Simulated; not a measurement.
# The vacancy V_H (site 2) in MgH2 (Pbcn) at charge +1, part 2 of 2

Aim: the structure, spin and electronic states of V_H (site 2) in MgH2 (Pbcn) with charge +1. The model is a cell of 72 host atoms with 1 H taken out.

Plane-wave PAW DFT, LDA; relaxation and single points of a defect supercell at fixed charge in a uniform background.

So far: Set-up; Relaxation, LDA.

### 3. Levels and charges at this geometry

Level of this step: plane-wave PAW DFT, LDA; single point of a charged defect supercell on the structure relaxed with LDA.

Defect states can disperse in a cell of this size, so the energy is taken again at a 2×2×2 shifted mesh, on the relaxed structure. This run also reports how far each state near the gap is spread.

The sampling is now a 2×2×2 shifted mesh.

File qp1.point/input.yaml:

```yaml
crystal:
  checkpoint: "../qp1.relax.run"
  host: checkpoint
total_charge: 1
basis:
  ecutwfc: 420
  xc_grid: 2
hamiltonian:
  xc: lda
kpoints:
  mp_grid: { grid: [2, 2, 2], shift: [0.5, 0.5, 0.5] }
scf:
  occupations: { method: fermi_dirac, width: 0.01 }
  max_iter: 100
output:
  forces: true
  eigenvalues: true
  charged_corrections:
    epsilon: [4.33, 4.44, 4.44]
    static_epsilon: [11.73, 11.23, 11.76]
    defect_position: [0.460413, 0.648518, 0.290094]
  eigenstates: { localisation: true }
  populations: true
  band_densities: [{ bands: [v1, v1] }, { bands: [c1, c1] }]
  write_density: true
  write_potential: true
  volumetric_format: npy
checkpoint:
  write: "../qp1.point.run"
  compress: false
  write_wavefunctions: false
  write_every: 100000
```

Run with:

```
$ dft run input.yaml --threads 4 --pin off --max-ram 6594MiB --backend cpu --events-out ev --progress --plain --runs-dir out
```

Numbers of over 12 decimals in the logs are rounded to 6 here.

The program printed:

```text
[...]
crystal.checkpoint: the structure is that of <dir>, a `relax` run, at its step 5: its result, under lda at a charge of 1 e; 71 atoms read, 0 with a starting moment; no density is read with it (checkpoint.read); crystal.structure_sha256 for this input is
[...]
Crystal: 71 atoms, lattice volume = 685.841 Å³
Basis set: ecut = 420 eV, 13415 PW (Γ), exchange–correlation on 144×96×144 points (8 copies of the dense FFT grid, shifted against one another)
Bands: 214, of which v1, the nominal top of the filled ones, is band 143 counted from 1 (142 counted from 0)
Symmetry: 1 space group operations
[...]
k-points: 4 of 8 (time reversal used)
[...]
SCF iter   1: F=—  HF=-46391.643474 eV  |F-HF|=—  |Δ(HF+E_count)|=         —  Δρ=1.26e-2  dr2=9.74e-1  ethr=1.77e-3  ⟨swp⟩=6.0  Hψ=3504  notcnv=0  defer=152
[...]
SCF iter   7: F=-46391.198056 eV  HF=-46391.198056 eV  |F-HF|=9.43e-9  |Δ(HF+E_count)|=   5.57e-8  Δρ=1.69e-6  dr2=1.47e-8  ethr=3.50e-11  ⟨swp⟩=17.0  Hψ=7189  notcnv=0
SCF 1 converged in 7 iterations: F = -46391.198056 eV  dr2 = 1.47e-8
[...]
SCF converged after 7 iterations
Free energy (F): -46391.198056 eV
[...]
Internal energy: -46391.198056 eV  (E = F + TS)
E sigma→0 (E₀):  -46391.198056 eV
Fermi energy:    3.764955 eV
[...]
--- Forces (eV/Å), atoms counted from 1 ---
  atom   1  Mg     0.00530536     0.00009031     0.02505001
  atom   2  Mg     0.02564357    -0.02305404     0.08987717
  [... 5 atoms left out ...]
  atom   8  Mg    -0.07599135     0.06206789    -0.05230996
  [... 2 atoms left out ...]
  atom  11  Mg    -0.02092679     0.03702309     0.07017086
  [... 1 atom left out ...]
  atom  13  H      0.03418739    -0.01329507    -0.04905296
  atom  14  H     -0.01459551    -0.02224214     0.01680194
  [... 1 atom left out ...]
  atom  16  H      0.02697680    -0.00747644     0.01778641
  atom  17  H      0.00464455     0.01903748    -0.00523962
  [... 5 atoms left out ...]
  atom  23  H     -0.04140350    -0.00126407     0.05530311
  [... 2 atoms left out ...]
  atom  26  H      0.05070615     0.00231440     0.00041891
  [... 31 atoms left out ...]
  atom  58  H     -0.01005267     0.01091769     0.03108920
  [... 13 atoms left out ...]
  max |Σ_I F_I| component: 1.62e-5 eV/Å
[...]
F Makov-Payne    = n/a  (the rows are of the electrons' constant alone; dft place-levels tells what screens the charge)
[...]
--- Band table (eV) ---
[...]
[... further k-points left out ...]
--- Löwdin populations: 71 sites ---
  site symbol       q [e]
     0     Mg      8.5779
     1     Mg      8.6011
  [... 5 atoms left out ...]
     7     Mg      8.6018
  [... 2 atoms left out ...]
    10     Mg      8.5820
  [... 1 atom left out ...]
    12      H      1.6543
    13      H      1.6380
  [... 1 atom left out ...]
    15      H      1.6536
    16      H      1.6467
  [... 5 atoms left out ...]
    22      H      1.6571
  [... 2 atoms left out ...]
    25      H      1.6608
  [... 31 atoms left out ...]
    57      H      1.6573
  [... 13 atoms left out ...]
  spilling = 0.007554 (of n_electrons = 286.000000)
--- Band densities, each state counted as filled ---
  window                                       electrons  max residual (eV)  cut levels
  bands: [v1, v1]                               2.000000             3.2e-9           0
  bands: [c1, c1]                               2.000000             5.0e-4           0
```

Wall time 28 s (4 threads of Arm Neoverse V2, shared host); peak memory 2.7 GiB.

Under LDA at a 2×2×2 shifted mesh the largest force component on this structure is 0.10 eV/Å.

From eigenstates.tsv, first k-point; energies on the run's zero. The participation number counts the atoms that a state is spread over, of 71; bands count from 0.

| spin | band | energy (eV) | occupation | participation | largest share on | share |
| --- | --- | --- | --- | --- | --- | --- |
| both | 137 | 1.986 | 2.00 | 36.0 | H60 | 0.05 |
| both | 138 | 2.008 | 2.00 | 43.4 | H26 | 0.04 |
| both | 139 | 2.033 | 2.00 | 33.7 | H19 | 0.06 |
| both | 140 | 2.092 | 2.00 | 34.0 | H21 | 0.07 |
| both | 141 | 2.178 | 2.00 | 40.6 | H23 | 0.06 |
| both | 142 | 2.248 | 2.00 | 43.6 | H67 | 0.04 |
| both | 143 | 5.358 | 0.00 | 18.5 | Mg11 | 0.14 |
| both | 144 | 6.154 | 0.00 | 68.8 | H14 | 0.02 |
| both | 145 | 6.324 | 0.00 | 68.1 | H63 | 0.02 |
| both | 146 | 6.364 | 0.00 | 68.5 | H61 | 0.02 |
| both | 147 | 6.594 | 0.00 | 69.1 | H14 | 0.02 |

Under LDA at the first k-point of a 2×2×2 shifted mesh, the highest filled state is spread over 44 of 71 atoms, and the lowest empty one, 3.11 eV above it, is spread over 19 of 71 atoms.

Valence electrons by atom (Löwdin), nearest atoms first, with the excess over far atoms of the same element, which can also hold differences between inequivalent host sites (the log counts sites from 0):

| atom | distance from the centre (Å) | electrons | excess |
| --- | --- | --- | --- |
| Mg11 | 2.10 | 8.582 | 0.006 |
| Mg2 | 2.12 | 8.601 | 0.025 |
| Mg8 | 2.25 | 8.602 | 0.026 |
| H14 | 2.36 | 1.638 | -0.021 |
| H26 | 2.40 | 1.661 | 0.001 |
| H17 | 2.54 | 1.647 | -0.013 |
| H58 | 2.55 | 1.657 | -0.002 |
| H16 | 2.58 | 1.654 | -0.006 |

Smooth density of the highest filled band in the ac plane at fractional y = 0.647, through the centre, with atoms of Mg and H within 0.45 Å of it.

Ten steps, logarithmic in the rise over the least value, from '0' (0.00 × 1e-2 Å⁻³) to '9' (4.77 × 1e-2 Å⁻³), each cell a mean:
```
11232211112221001222122222211
11222221100122211222223222222
32122221001345432111223223444
53112332102467753112333235677
64224554212589863124554335898
63236776412589863236776425798
42246897521467653247998523566
21136887521244432257897522343
11124665321233212245665322332
11112333223333212123443223432
21111111123443201222111134432
12222210023443102332101233321
12233221012332013443112222210
11233211001110013443112322111
32122110000000012332112222333
43111111000000001111111124566
53212333210000000012232124787
53224565420000000023553124687
32134687521000000134665213455
10124676421000000134664201222
00123444311121101123433222210
11111222112332211211211233321
12211100123443211110001234432
12222100113332101221111233321
```
Columns run along a (10.3 Å), rows up along c (9.7 Å). Atoms in or near the plane, at fractional coordinates: Mg at (0.58, 0.10), H at (0.22, 0.22), H at (0.95, 0.29), H at (0.72, 0.21), Mg at (0.56, 0.62), H at (0.21, 0.71), H at (0.95, 0.79), H at (0.72, 0.71), H at (0.46, 0.79).

Smooth density of the lowest empty band in the ac plane at fractional y = 0.647, through the centre, with atoms of Mg and H within 0.45 Å of it.

Values in Å⁻³, 13 rows by 16 columns, each cell a mean:
```
0.000 0.000 0.000 0.001 0.001 0.001 0.001 0.001 0.001 0.000 0.000 0.001 0.000 0.000 0.000 0.000
0.000 0.000 0.000 0.001 0.001 0.001 0.002 0.002 0.001 0.001 0.001 0.001 0.001 0.000 0.000 0.000
0.000 0.001 0.001 0.002 0.001 0.000 0.001 0.004 0.002 0.001 0.001 0.002 0.002 0.001 0.000 0.001
0.000 0.001 0.002 0.002 0.000 0.000 0.001 0.002 0.001 0.000 0.000 0.003 0.003 0.001 0.000 0.000
0.000 0.000 0.000 0.001 0.001 0.002 0.004 0.005 0.003 0.002 0.001 0.001 0.001 0.001 0.000 0.000
0.000 0.000 0.000 0.001 0.002 0.002 0.002 0.002 0.001 0.002 0.003 0.002 0.000 0.000 0.000 0.000
0.000 0.000 0.000 0.001 0.000 0.002 0.006 0.008 0.004 0.001 0.002 0.002 0.001 0.000 0.001 0.001
0.001 0.000 0.000 0.000 0.002 0.015 0.037 0.047 0.030 0.009 0.001 0.000 0.000 0.000 0.001 0.001
0.001 0.001 0.002 0.001 0.005 0.029 0.068 0.089 0.065 0.027 0.005 0.000 0.001 0.001 0.001 0.001
0.001 0.004 0.008 0.007 0.003 0.025 0.061 0.088 0.079 0.039 0.008 0.003 0.006 0.003 0.001 0.000
0.001 0.004 0.009 0.011 0.002 0.012 0.033 0.058 0.062 0.028 0.004 0.005 0.008 0.005 0.001 0.000
0.001 0.002 0.004 0.004 0.001 0.003 0.009 0.018 0.015 0.007 0.001 0.001 0.003 0.002 0.001 0.000
0.000 0.000 0.001 0.001 0.001 0.000 0.001 0.001 0.001 0.001 0.000 0.001 0.001 0.000 0.000 0.000
```
Columns run along a (10.3 Å), rows up along c (9.7 Å). Atoms in or near the plane, at fractional coordinates: Mg at (0.58, 0.10), H at (0.22, 0.22), H at (0.95, 0.29), H at (0.72, 0.21), Mg at (0.56, 0.62), H at (0.21, 0.71), H at (0.95, 0.79), H at (0.72, 0.71), H at (0.46, 0.79).

Electrostatic potential energy in the ac plane at fractional y = 0.647, through the centre, with atoms of Mg and H within 0.45 Å of it. With pseudopotentials it is smooth inside the atoms' cores, unlike the true potential.

Values in eV, 13 rows by 16 columns, each cell a mean:
```
  3  -5  -2   5   7   8   7   7   6   5   6   4   0   1   5   6
 -2 -26 -17   3   7   7   6   5   7   8   7   1 -14  -8   3   5
  2  -5  -2   4   7   8   4 -20   4   7   7   3  -2   0  -3 -16
  7   6   4  -9   6   8   7   0  -1  -2   3 -16   0   4   3   2
  7   8   6   3   5   7   7   0 -26 -29  -4   2   4   1  -1   4
  7   7   7   6   6   7   7   2 -16 -19  -1   6   6   2   1   5
  6   3   4   6   7   8   7   6   4   4   6   6   4   4   5   7
  0 -18 -11   4   7   7   6   6   7   7   6   1 -10  -4   5   6
 -1 -19 -12   3   7   7   6   5   6   7   7   1 -10  -4   1  -4
  5   3   3  -1   5   7   6   5   5   5   6  -4   2   4  -1 -12
  7   7   6  -3   4   7   7   4  -3 -10  -1 -10   2   2   1   4
  7   8   7   5   5   7   7   4 -17 -31 -14   4   5   0  -2   4
  7   6   6   6   7   8   7   6  -3 -13  -3   5   6   4   4   6
```
Columns run along a (10.3 Å; values clipped at the 3rd and 97th percentile), rows up along c (9.7 Å). Atoms in or near the plane, at fractional coordinates: Mg at (0.58, 0.10), H at (0.22, 0.22), H at (0.95, 0.29), H at (0.72, 0.21), Mg at (0.56, 0.62), H at (0.21, 0.71), H at (0.95, 0.79), H at (0.72, 0.71), H at (0.46, 0.79).

From the caveats of place-levels on the LDA run of this state at a 2×2×2 shifted mesh, each cut to its opening words:

- charge +1: how wide its charge is, is not read beside other atoms or cores, and a band state would take no correction
- charge +1: its sublattices stand up to 0.0273 Å off the host's, which by the two runs' forces adds about +0.01 eV to its energy against the host's, and moves the band [...]
- charge +1: its displacements don't fall off away from the defect: farther atoms stand 0.045 Å off the host's places

### 4. Results

| Item | Value |
| --- | --- |
| charge | +1 |
| total moment | none, the run has no spin polarisation |
| energy gained in the first finished relaxation of this state as set up | 0.86 eV, from the randomly displaced start |
| largest displacement from the ideal sites | 0.33 Å |
| atoms nearest to the centre | Mg 2.10, Mg 2.12, Mg 2.25, H 2.36, H 2.40, H 2.54, H 2.55, H 2.58, H 2.58 Å |
| correction by place-levels, image charge and alignment (LDA) | 0.12 eV |
| highest filled state at the first k-point | spread over 44 of 71 atoms |
| lowest empty state at the first k-point | 3.11 eV above it, spread over 19 of 71 atoms |

What this shows: At charge +1 the cell relaxes by 0.86 eV from its start (a figure that depends in part on that start) in its first finished relaxation; after the last one (LDA) atoms stand up to 0.33 Å from the ideal sites; at the first k-point the highest filled state is spread over 44 of 71 atoms and the lowest empty one lies 3.11 eV above it. place-levels (LDA) holds charge +1 at 0 μB, and puts (+1/0) at 2.27 eV above the valence top, with a gap of 3.32 eV. The energy fell by 0.859 eV from the randomly displaced start; against the sites as typed, Mg8 ends farthest off, by 0.33 Å, once the mean shift is taken out. Keep in mind: the images are only 6.9 Å apart; LDA makes the gap too small and tends to spread out bound carriers.

[Logs are printed without paths, hosts, clocks, repeated set-up lines and the standing remarks that a program may print on its own settings, such as how far it seeks lower states.]

[Hosts, paths, dates, database ids (printed as entryN), source tags and the programs' standing remarks are cut or masked in the printed files.]

[A defect's name tells the site on which it was built; relaxed atoms can leave that site.]

[For some hosts the program warned that the k-mesh of the response run may be too coarse for force constants and the static dielectric constant; such warnings are not shown here.]
